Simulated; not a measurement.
# Charge state −1 of Ba_Al in AlN (F-43m)

How does the lattice of AlN (F-43m) respond to Ba_Al at charge −1, and which states lie at the filling edge? The model is a cell of 54 host atoms with 1 Al taken out and 1 Ba put in.

Method: plane-wave PAW DFT, r2SCAN; relaxation and single points of a defect supercell at fixed charge in a uniform background.

## Step 1: The starting structure

The cell holds 54 atoms: 26 Al, 27 N and 1 Ba. Cell: a = 9.269 Å, b = 9.269 Å, c = 9.269 Å, α = 60.0°, β = 60.0°, γ = 60.0°. It derives from AlN (space group F-43m). Nearest the centre at fractional (0.333, 0.667, 0.667): Ba35 at 0.00 Å, N34 at 1.89 Å, N30 at 1.89 Å, N18 at 1.89 Å, N36 at 1.89 Å, Al23 at 3.09 Å, Al31 at 3.09 Å, Al5 at 3.09 Å. The cell carries charge −1.

As a file:

```xyz
54
Lattice="0.0000 6.5542 6.5542 6.5542 0.0000 6.5542 6.5542 6.5542 0.0000" Properties=species:S:1:pos:R:3 pbc="T T T"
Al    0.0000    0.0000    0.0000
N     1.0924    1.0924    1.0924
Al    2.1847    2.1847    0.0000
N     3.2771    3.2771    1.0924
Al    4.3695    4.3695    0.0000
N     5.4618    5.4618    1.0924
Al    2.1847    0.0000    2.1847
N     3.2771    1.0924    3.2771
Al    4.3695    2.1847    2.1847
N     5.4618    3.2771    3.2771
Al    6.5542    4.3695    2.1847
N     7.6466    5.4618    3.2771
Al    4.3695    0.0000    4.3695
N     5.4618    1.0924    5.4618
Al    6.5542    2.1847    4.3695
N     7.6466    3.2771    5.4618
Al    8.7389    4.3695    4.3695
N     9.8313    5.4618    5.4618
Al    0.0000    2.1847    2.1847
N     1.0924    3.2771    3.2771
Al    2.1847    4.3695    2.1847
N     3.2771    5.4618    3.2771
Al    4.3695    6.5542    2.1847
N     5.4618    7.6466    3.2771
Al    2.1847    2.1847    4.3695
N     3.2771    3.2771    5.4618
Al    4.3695    4.3695    4.3695
N     5.4618    5.4618    5.4618
Al    6.5542    6.5542    4.3695
N     7.6466    7.6466    5.4618
Al    4.3695    2.1847    6.5542
N     5.4618    3.2771    7.6466
Al    6.5542    4.3695    6.5542
N     7.6466    5.4618    7.6466
Ba    8.7389    6.5542    6.5542
N     9.8313    7.6466    7.6466
Al    0.0000    4.3695    4.3695
N     1.0924    5.4618    5.4618
Al    2.1847    6.5542    4.3695
N     3.2771    7.6466    5.4618
Al    4.3695    8.7389    4.3695
N     5.4618    9.8313    5.4618
Al    2.1847    4.3695    6.5542
N     3.2771    5.4618    7.6466
Al    4.3695    6.5542    6.5542
N     5.4618    7.6466    7.6466
Al    6.5542    8.7389    6.5542
N     7.6466    9.8313    7.6466
Al    4.3695    4.3695    8.7389
N     5.4618    5.4618    9.8313
Al    6.5542    6.5542    8.7389
N     7.6466    7.6466    9.8313
Al    8.7389    8.7389    8.7389
N     9.8313    9.8313    9.8313
```

The host's dielectric constants go in as inputs: 4.64 for the electrons alone, 8.51 with the ions, computed on the host (DFPT, PBEsol, on the r2SCAN cell), and a cell off the functional's own equilibrium shifts the ionic part.

The cell's shortest repeat is 9.3 Å.

## Step 2: Relaxing the atoms, r2SCAN

Random displacements of about 0.05 Å break the site symmetry at the start, so that the relaxation can reach a distorted minimum if there is one. Forces are taken at one point at (¼, ¼, ¼). The cell holds 1 electron more than the neutral one, with a uniform background that keeps it neutral on the whole.

qm1.relax/input.yaml reads:

```yaml
crystal:
  lattice:
    - [0.0, 6.55418986, 6.55418986]
    - [6.55418986, 0.0, 6.55418986]
    - [6.55418986, 6.55418986, 0.0]
  atoms:
    - { symbol: Al, position: [0.0, 0.0, 0.0] }
    - { symbol: "N", position: [0.08333333, 0.08333333, 0.08333333] }
    - { symbol: Al, position: [0.0, 0.0, 0.33333333] }
    - { symbol: "N", position: [0.08333333, 0.08333333, 0.41666667] }
    - { symbol: Al, position: [0.0, 0.0, 0.66666667] }
    - { symbol: "N", position: [0.08333333, 0.08333333, 0.75] }
    - { symbol: Al, position: [0.0, 0.33333333, 0.0] }
    - { symbol: "N", position: [0.08333333, 0.41666667, 0.08333333] }
    - { symbol: Al, position: [0.0, 0.33333333, 0.33333333] }
    - { symbol: "N", position: [0.08333333, 0.41666667, 0.41666667] }
    - { symbol: Al, position: [0.0, 0.33333333, 0.66666667] }
    - { symbol: "N", position: [0.08333333, 0.41666667, 0.75] }
    - { symbol: Al, position: [0.0, 0.66666667, 0.0] }
    - { symbol: "N", position: [0.08333333, 0.75, 0.08333333] }
    - { symbol: Al, position: [0.0, 0.66666667, 0.33333333] }
    - { symbol: "N", position: [0.08333333, 0.75, 0.41666667] }
    - { symbol: Al, position: [0.0, 0.66666667, 0.66666667] }
    - { symbol: "N", position: [0.08333333, 0.75, 0.75] }
    - { symbol: Al, position: [0.33333333, 0.0, 0.0] }
    - { symbol: "N", position: [0.41666667, 0.08333333, 0.08333333] }
    - { symbol: Al, position: [0.33333333, 0.0, 0.33333333] }
    - { symbol: "N", position: [0.41666667, 0.08333333, 0.41666667] }
    - { symbol: Al, position: [0.33333333, 0.0, 0.66666667] }
    - { symbol: "N", position: [0.41666667, 0.08333333, 0.75] }
    - { symbol: Al, position: [0.33333333, 0.33333333, 0.0] }
    - { symbol: "N", position: [0.41666667, 0.41666667, 0.08333333] }
    - { symbol: Al, position: [0.33333333, 0.33333333, 0.33333333] }
    - { symbol: "N", position: [0.41666667, 0.41666667, 0.41666667] }
    - { symbol: Al, position: [0.33333333, 0.33333333, 0.66666667] }
    - { symbol: "N", position: [0.41666667, 0.41666667, 0.75] }
    - { symbol: Al, position: [0.33333333, 0.66666667, 0.0] }
    - { symbol: "N", position: [0.41666667, 0.75, 0.08333333] }
    - { symbol: Al, position: [0.33333333, 0.66666667, 0.33333333] }
    - { symbol: "N", position: [0.41666667, 0.75, 0.41666667] }
    - { symbol: Ba, position: [0.33333333, 0.66666667, 0.66666667] }
    - { symbol: "N", position: [0.41666667, 0.75, 0.75] }
    - { symbol: Al, position: [0.66666667, 0.0, 0.0] }
    - { symbol: "N", position: [0.75, 0.08333333, 0.08333333] }
    - { symbol: Al, position: [0.66666667, 0.0, 0.33333333] }
    - { symbol: "N", position: [0.75, 0.08333333, 0.41666667] }
    - { symbol: Al, position: [0.66666667, 0.0, 0.66666667] }
    - { symbol: "N", position: [0.75, 0.08333333, 0.75] }
    - { symbol: Al, position: [0.66666667, 0.33333333, 0.0] }
    - { symbol: "N", position: [0.75, 0.41666667, 0.08333333] }
    - { symbol: Al, position: [0.66666667, 0.33333333, 0.33333333] }
    - { symbol: "N", position: [0.75, 0.41666667, 0.41666667] }
    - { symbol: Al, position: [0.66666667, 0.33333333, 0.66666667] }
    - { symbol: "N", position: [0.75, 0.41666667, 0.75] }
    - { symbol: Al, position: [0.66666667, 0.66666667, 0.0] }
    - { symbol: "N", position: [0.75, 0.75, 0.08333333] }
    - { symbol: Al, position: [0.66666667, 0.66666667, 0.33333333] }
    - { symbol: "N", position: [0.75, 0.75, 0.41666667] }
    - { symbol: Al, position: [0.66666667, 0.66666667, 0.66666667] }
    - { symbol: "N", position: [0.75, 0.75, 0.75] }
  host:
    repeats: [3, 3, 3]
    atoms:
      - { symbol: Al, position: [0.0, 0.0, 0.0] }
      - { symbol: "N", position: [0.25, 0.25, 0.25] }
total_charge: -1
basis:
  ecutwfc: 500
  xc_grid: 2
hamiltonian:
  xc: r2scan
  pseudopotentials: { kind: paw, paw: { folder: soft_1 } }
kpoints:
  mp_grid: { grid: [1, 1, 1], shift: [0.25, 0.25, 0.25] }
scf:
  occupations: { method: fixed }
  max_iter: 60
output:
  forces: true
  charged_corrections:
    epsilon: 4.64
    static_epsilon: 8.51
    defect_position: [0.333333, 0.666667, 0.666667]
relax:
  f_tol: 0.02
  max_steps: 80
  random_displacement: { amplitude: 0.05, seed: 8277 }
checkpoint:
  write: "../qm1.relax.run"
  compress: false
  write_wavefunctions: true
  write_every: 100000
```

The run is started by

```console
$ dft run input.yaml --threads 4 --pin off --max-ram 7536MiB --backend cpu --events-out ev --progress --plain --runs-dir out
```

Numbers of over 12 decimals in the logs are rounded to 6 here.

What it wrote:

```text
[... repeated set-up lines and file paths are left out, and long positions are rounded to six places ...]
Engine: dft, aarch64-unknown-linux-gnu
Pseudopotentials: kind: paw
Pseudopotential: Al, paw, valence charge 3, recommended cutoff 500 eV (meta_gga), soft_1/Al.paw
Pseudopotential: N, paw, valence charge 5, recommended cutoff 500 eV (meta_gga), soft_1/N.paw
Pseudopotential: Ba, paw, valence charge 10, recommended cutoff 500 eV (meta_gga), soft_1/Ba.paw
Functional definition: r2SCAN
  parameter k0 = 0.174
  parameter k1 = 0.065
  parameter a1 = 4.9479
  exchange = r2scan_x(k0 = k0, k1 = k1, a1 = a1)
  correlation = r2scan_c
Crystal: 54 atoms, lattice volume = 563.102 Å³
Basis set: ecut = 500 eV, 14331 PW (Γ), exchange–correlation on 144×144×144 points (8 copies of the dense FFT grid, shifted against one another)
Bands: 166, of which v1, the nominal top of the filled ones, is band 112 counted from 1 (111 counted from 0)
Symmetry: 1 space group operations
k-points: 1
Non-local potential: Al, projectors of the file, l = 0: 2, l = 1: 2, l = 2: 1
Non-local potential: N, projectors of the file, l = 0: 2, l = 1: 2, l = 2: 1
Non-local potential: Ba, projectors of the file, l = 0: 3, l = 1: 2, l = 2: 2, l = 3: 2
PAW form: soft (Blöchl's): semilocal exchange-correlation on the pseudo side does not see the compensation charge
PAW frozen core: Al, regenerated for the run's functional (the file was generated under x = pbe(κ = 0.804, μ = 0.219515), c = pbe(β = 0.066725))
PAW frozen core: N, regenerated for the run's functional (the file was generated under x = pbe(κ = 0.804, μ = 0.219515), c = pbe(β = 0.066725))
PAW frozen core: Ba, regenerated for the run's functional (the file was generated under x = pbe(κ = 0.804, μ = 0.219515), c = pbe(β = 0.066725))
PAW one-centre angular grid: Al, 302 points (default); XC on 160 Gauss nodes
PAW one-centre angular grid: N, 302 points (default); XC on 160 Gauss nodes
PAW one-centre angular grid: Ba, 302 points (default); XC on 160 Gauss nodes
Initial density: superposition of atomic densities (chi_scale 0.1, normalization cell, long waves kept (reshape's long-wave potential 0.14 eV rms))
Initial wavefunctions: pseudopotential atomic-orbital guess
Functional: x = r2scan, c = r2scan; τ floored in thin density (d = 2e-4 eV/Å³)
SCF iter   1: F=—  HF=-30497.217109 eV  |F-HF|=—  |Δ(HF+E_count)|=         —  Δρ=1.36e-1  dr2=1.53e2  dr2_τ=1.56e1  ethr=3.10e-3  ⟨swp⟩=5.0  Hψ=573  notcnv=0  defer=50
preconditioner: auto → Resta (q_TF=auto, 2.340 Å⁻¹)  ε∞=3.4  [insulator: Δε(μ)=4.313 eV  Ē_g=15.145 eV  n_scr=112 (ndim 8)  ℏωp=23.3 eV  f_vac=0.000  ε∞_Penn≈3.4]
SCF iter   2: F=—  HF=-30459.614439 eV  |F-HF|=—  |Δ(HF+E_count)|=    3.76e1  Δρ=4.84e-2  dr2=1.33e1  dr2_τ=2.75e0  ethr=3.10e-3  ⟨swp⟩=4.0  Hψ=342  notcnv=0  defer=50
SCF iter   3: F=—  HF=-30460.969320 eV  |F-HF|=—  |Δ(HF+E_count)|=    1.35e0  Δρ=2.34e-2  dr2=2.06e0  dr2_τ=1.33e-1  ethr=3.10e-3  ⟨swp⟩=2.0  Hψ=224  notcnv=0  defer=50
SCF iter   4: F=—  HF=-30461.232076 eV  |F-HF|=—  |Δ(HF+E_count)|=   2.63e-1  Δρ=5.05e-3  dr2=1.49e-1  dr2_τ=1.99e-2  ethr=9.20e-4  ⟨swp⟩=3.0  Hψ=290  notcnv=0  defer=50
SCF iter   5: F=—  HF=-30461.229729 eV  |F-HF|=—  |Δ(HF+E_count)|=   2.35e-3  Δρ=1.73e-3  dr2=1.79e-2  dr2_τ=3.21e-3  ethr=6.66e-5  ⟨swp⟩=3.0  Hψ=231  notcnv=0  defer=52
SCF iter   6: F=—  HF=-30461.228549 eV  |F-HF|=—  |Δ(HF+E_count)|=   1.18e-3  Δρ=4.86e-4  dr2=9.61e-4  dr2_τ=1.26e-4  ethr=8.00e-6  ⟨swp⟩=2.0  Hψ=287  notcnv=0  defer=52
SCF iter   7: F=—  HF=-30461.228860 eV  |F-HF|=—  |Δ(HF+E_count)|=   3.12e-4  Δρ=1.31e-4  dr2=9.00e-5  dr2_τ=8.81e-6  ethr=4.29e-7  ⟨swp⟩=2.0  Hψ=227  notcnv=0  defer=52
SCF iter   8: F=—  HF=-30461.228885 eV  |F-HF|=—  |Δ(HF+E_count)|=   2.49e-5  Δρ=4.81e-5  dr2=1.24e-5  dr2_τ=2.03e-6  ethr=4.46e-9  ⟨swp⟩=5.0  Hψ=507  notcnv=0
SCF iter   9: F=-30461.228885 eV  HF=-30461.228884 eV  |F-HF|=4.92e-8  |Δ(HF+E_count)|=   7.27e-7  Δρ=8.27e-6  dr2=2.63e-7  dr2_τ=4.01e-8  ethr=4.46e-9  ⟨swp⟩=4.0  Hψ=398  notcnv=0
SCF 1 converged in 9 iterations: F = -30461.228885 eV  dr2 = 2.63e-7
  greatest PAW one-centre occupation: 0.963 electrons in one spin orbital (limit 2), on the Ba atom at site 34 (counted from 0), in its partial waves of l = 0
relax step   1: F+E_penalty+E_count = -30461.22888450 eV  Δ(F+E_penalty+E_count) = +0.000e0 eV  max|allowed force component| = 9.346e0 eV/Å  Δτ_max = 0.0000 Å  (9 SCF iters, dr2 threshold 1.00e-5 eV, accepted)
[... the SCF cycles and remarks between the steps are left out from here to the last step ...]
relax step   2: F+E_penalty+E_count = -30468.98610726 eV  Δ(F+E_penalty+E_count) = -7.757e0 eV  max|allowed force component| = 4.752e0 eV/Å  Δτ_max = 0.1949 Å  (6 SCF iters, dr2 threshold 1.00e-4 eV, accepted)
relax step   3: F+E_penalty+E_count = -30472.15664792 eV  Δ(F+E_penalty+E_count) = -3.171e0 eV  max|allowed force component| = 8.884e-1 eV/Å  Δτ_max = 0.1965 Å  (6 SCF iters, dr2 threshold 1.00e-4 eV, accepted)
relax step   4: F+E_penalty+E_count = -30472.40158256 eV  Δ(F+E_penalty+E_count) = -2.449e-1 eV  max|allowed force component| = 1.324e-1 eV/Å  Δτ_max = 0.0749 Å  (5 SCF iters, dr2 threshold 4.93e-5 eV, accepted)
relax step   5: F+E_penalty+E_count = -30472.40760035 eV  Δ(F+E_penalty+E_count) = -6.018e-3 eV  max|allowed force component| = 9.878e-2 eV/Å  Δτ_max = 0.0072 Å  (5 SCF iters, dr2 threshold 1.10e-6 eV, accepted)
relax step   6: F+E_penalty+E_count = -30472.40891257 eV  Δ(F+E_penalty+E_count) = -1.312e-3 eV  max|allowed force component| = 2.596e-2 eV/Å  Δτ_max = 0.0125 Å  (5 SCF iters, dr2 threshold 6.10e-7 eV, accepted)
SCF iter   1: F=—  HF=-30472.409303 eV  |F-HF|=—  |Δ(HF+E_count)|=         —  Δρ=1.11e-4  dr2=7.81e-5  dr2_τ=2.54e-4  ethr=5.80e-7  ⟨swp⟩=4.0  Hψ=324  notcnv=0  defer=51
SCF iter   2: F=—  HF=-30472.409053 eV  |F-HF|=—  |Δ(HF+E_count)|=   2.50e-4  Δρ=6.23e-5  dr2=2.24e-5  dr2_τ=4.85e-7  ethr=3.48e-8  ⟨swp⟩=2.0  Hψ=257  notcnv=0  defer=50
SCF iter   3: F=—  HF=-30472.409048 eV  |F-HF|=—  |Δ(HF+E_count)|=   4.42e-6  Δρ=1.77e-5  dr2=1.39e-6  dr2_τ=3.06e-7  ethr=1.00e-8  ⟨swp⟩=2.0  Hψ=202  notcnv=0  defer=50
SCF iter   4: F=—  HF=-30472.409048 eV  |F-HF|=—  |Δ(HF+E_count)|=   3.32e-8  Δρ=5.40e-6  dr2=1.25e-7  dr2_τ=1.08e-8  ethr=6.21e-10  ⟨swp⟩=2.0  Hψ=226  notcnv=0  defer=50
SCF iter   5: F=-30472.409048 eV  HF=-30472.409048 eV  |F-HF|=3.82e-9  |Δ(HF+E_count)|=   5.14e-8  Δρ=1.40e-6  dr2=1.18e-8  dr2_τ=1.60e-9  ethr=4.46e-11  ⟨swp⟩=4.0  Hψ=398  notcnv=0
SCF 7 converged in 5 iterations: F = -30472.409048 eV  dr2 = 1.18e-8
relax step   7: F+E_penalty+E_count = -30472.40904847 eV  Δ(F+E_penalty+E_count) = -1.359e-4 eV  max|allowed force component| = 4.223e-3 eV/Å  Δτ_max = 0.0018 Å  (5 SCF iters, accepted)
NSCF: frozen V_eff on 1 k-points
the band table was solved once a step of the walk had ended and its energy, with any forces and stress, was formed, with the checks that follow a solve (969 applications of the Hamiltonian). They found nothing against the state; [...]
iter 1 solved again at ethr=5.24e-12 eV; its pass at ethr=3.10e-3 eV (dr2=1.17e-8 eV) is discarded
SCF iter   1: F=—  HF=-30472.409048 eV  |F-HF|=—  |Δ(HF+E_count)|=         —  Δρ=1.40e-6  dr2=1.18e-8  dr2_τ=1.60e-9  ethr=5.24e-12  ⟨swp⟩=1.0  Hψ=461  notcnv=0
SCF iter   2: F=-30472.409048 eV  HF=-30472.409048 eV  |F-HF|=5.89e-10  |Δ(HF+E_count)|=  5.97e-10  Δρ=6.31e-7  dr2=2.52e-9  dr2_τ=2.25e-10  ethr=5.24e-12  ⟨swp⟩=3.0  Hψ=367  notcnv=0
SCF 8 converged in 2 iterations: F = -30472.409048 eV  dr2 = 2.52e-9
NSCF: frozen V_eff on 1 k-points
the band table was solved once a step of the walk had ended and its energy, with any forces and stress, was formed, with the checks that follow a solve (636 applications of the Hamiltonian). They found nothing against the state; [...]
SCF converged after 2 iterations
Free energy (F): -30472.409048 eV
Harris-Foulkes:  -30472.409048 eV  (|F-HF|=5.89e-10)
Internal energy: -30472.409048 eV  (E = F + TS)
E sigma→0 (E₀):  -30472.409048 eV
Fermi energy:    8.697141 eV
--- Per-component energies (eV) ---
  E_band       = 392.906509
  E_kinetic    = 4454.653784
  E_local      = -5852.443152  (includes V_loc(G=0)·N_el)
  E_nonlocal   = 1271.137112
  E_hartree    = 2186.464391
  E_xc         = -2768.295824
  E_vxc        = -3317.679992  (∫ρ·V_xc dr)
  E_paw        = -21092.229854  (= ΣΔE_a)
  E_vpaw       = -711.986375  (= ΣTr[D̂ρ^β])
  E_aug_tail   = -0.000117  (compensation charges beyond the density's cutoff)
  E_vtau       = 176.296435  (kinetic-family band-sum trace: ∫τ·v_τ [+ j·A + Jᵃ·Aᵃ] dr)
  E_ewald      = -8669.404747
  E_core_change = -2.290641  (= ΣΔE_core)
  E_smearing   = -0.000000  (= −TS)
  E_closure    = 0.000000  (closes the sum)
  E_deformation_potential = -18.002434  (in the stress; not in F)
  Σ components = -30472.409048   (vs F -30472.409048, Δ=0.00e0)
--- Forces (eV/Å), atoms counted from 1 ---
  atom   1  Al    -0.00148521     0.00156979     0.00009129
  atom   2  N      0.00066763     0.00058750    -0.00172231
  [... 2 atoms left out ...]
  atom   5  Al    -0.00007729     0.00305230    -0.00290112
  [... 7 atoms left out ...]
  atom  13  Al    -0.00282689    -0.00038728     0.00094410
  [... 4 atoms left out ...]
  atom  18  N      0.00309489    -0.00330111    -0.00271536
  [... 4 atoms left out ...]
  atom  23  Al    -0.00114814    -0.00113608     0.00070657
  [... 6 atoms left out ...]
  atom  30  N     -0.00102446     0.00190660    -0.00054956
  atom  31  Al    -0.00408920    -0.00033492     0.00231116
  [... 2 atoms left out ...]
  atom  34  N     -0.00109791    -0.00261260    -0.00147128
  atom  35  Ba    -0.00168397    -0.00222814    -0.00125748
  atom  36  N     -0.00097529     0.00097304    -0.00158436
  [... 16 atoms left out ...]
  atom  53  Al     0.00284205    -0.00270962    -0.00020735
  [... 1 atom left out ...]
  max |Σ_I F_I| component: 1.81e-2 eV/Å
--- Charged-cell corrections in eV (Makov–Payne, q = -1.000 e, ε = 8.510) ---
  F (periodic)     = -30472.409048  (uncorrected; the corrections below are reported, never added to it)
  E_corr1          = +0.295917  (monopole, q²α_M/2εL)
  F Makov-Payne    = -30472.113132  (F + E_corr1; no measured alignment; for a localised charge, not one spread in a band: unchecked)
  no potential alignment in this run, which stands beside a crystal: run the host's input off dft write-host-input, and read the two finished runs by dft place-levels (neither reads a slab, a wire or a sheet, whose cell leaves a vacuum)
--- Band table (eV) ---
  k-point 0: bands = ["-17.0808", "-8.4711", "-7.7782", "-7.4238", [... 158 left out ...] "18.8088", "18.8090", "18.8249", "18.9540"]
--- Relaxed structure (7 steps of the walk, 7 accepted, 0 SCFs on fresh bases) ---
  F+E_penalty+E_count = -30472.40904847 eV   max|allowed force component| = 4.223e-3 eV/Å
  atoms:
    - { symbol: Al, position: [-0.000120, 0.000253, -0.000992] }
    - { symbol: N, position: [0.083295, 0.084266, 0.083008] }
    [... 2 atoms left out ...]
    - { symbol: Al, position: [-0.008107, 0.004605, 0.668405] }
    [... 7 atoms left out ...]
    - { symbol: Al, position: [-0.008109, 0.669685, 0.003334] }
    [... 4 atoms left out ...]
    - { symbol: N, position: [0.026315, 0.770418, 0.769155] }
    [... 4 atoms left out ...]
    - { symbol: Al, position: [0.335104, 0.003226, 0.668270] }
    [... 6 atoms left out ...]
    - { symbol: N, position: [0.436040, 0.360639, 0.769165] }
    - { symbol: Al, position: [0.335084, 0.669547, 0.001968] }
    [... 2 atoms left out ...]
    - { symbol: N, position: [0.436092, 0.770420, 0.359352] }
    - { symbol: Ba, position: [0.331274, 0.665609, 0.664332] }
    - { symbol: N, position: [0.434206, 0.768640, 0.767363] }
    [... 16 atoms left out ...]
    - { symbol: Al, position: [0.668815, 0.669530, 0.668277] }
    [... 1 atom left out ...]
```

Wall time 59 s (4 threads of Arm Neoverse V1, shared host); peak memory 1.2 GiB.

The steps of the relaxation:

| step | energy less that of the first step (eV) | largest force component (eV/Å) |
| --- | --- | --- |
| 1 | 0.0000 | 9.3457 |
| 2 | -7.7572 | 4.7523 |
| 3 | -10.9278 | 0.8884 |
| 4 | -11.1727 | 0.1324 |
| 5 | -11.1787 | 0.0988 |
| 6 | -11.1800 | 0.0260 |
| 7 | -11.1802 | 0.0042 |

The atoms that moved most (Å, from the sites as typed, ahead of the random displacement, the mean shift of all atoms taken out):

| atom | dx | dy | dz | length |
| --- | --- | --- | --- | --- |
| N34 | -0.244 | -0.244 | 0.257 | 0.431 |
| N30 | -0.244 | 0.257 | -0.244 | 0.430 |
| N18 | 0.257 | -0.244 | -0.244 | 0.430 |
| N36 | 0.233 | 0.233 | 0.233 | 0.404 |
| Al17 | 0.035 | -0.039 | -0.039 | 0.066 |
| Al33 | -0.039 | -0.039 | 0.035 | 0.066 |
| Al29 | -0.039 | 0.035 | -0.039 | 0.065 |
| Al51 | -0.037 | -0.027 | 0.039 | 0.061 |

The largest force component ends at 0.0042 eV/Å, within the tolerance of 0.02 eV/Å. The energy fell by 11.18 eV, counted from the randomly displaced start.

Neighbours of Ba35 at the end:

| atom | distance (Å) |
| --- | --- |
| N18 | 2.309 |
| N30 | 2.309 |
| N34 | 2.309 |
| N36 | 2.339 |
| Al29 | 3.111 |
| Al33 | 3.111 |
| Al17 | 3.111 |
| Al47 | 3.144 |
| Al21 | 3.144 |
| Al51 | 3.144 |
| Al25 | 3.144 |
| Al5 | 3.144 |
| Al13 | 3.144 |
| Al53 | 3.166 |
| Al23 | 3.166 |
| Al31 | 3.166 |

(Part 1 of 2 ends here.)

[Logs are printed without paths, hosts, clocks, repeated set-up lines and the standing remarks that a program may print on its own settings, such as how far it seeks lower states.]

[Hosts, paths, dates, database ids (printed as entryN), source tags and the programs' standing remarks are cut or masked in the printed files.]

[A defect's name tells the site on which it was built; relaxed atoms can leave that site.]

[For some hosts the program warned that the k-mesh of the response run may be too coarse for force constants and the static dielectric constant; such warnings are not shown here.]
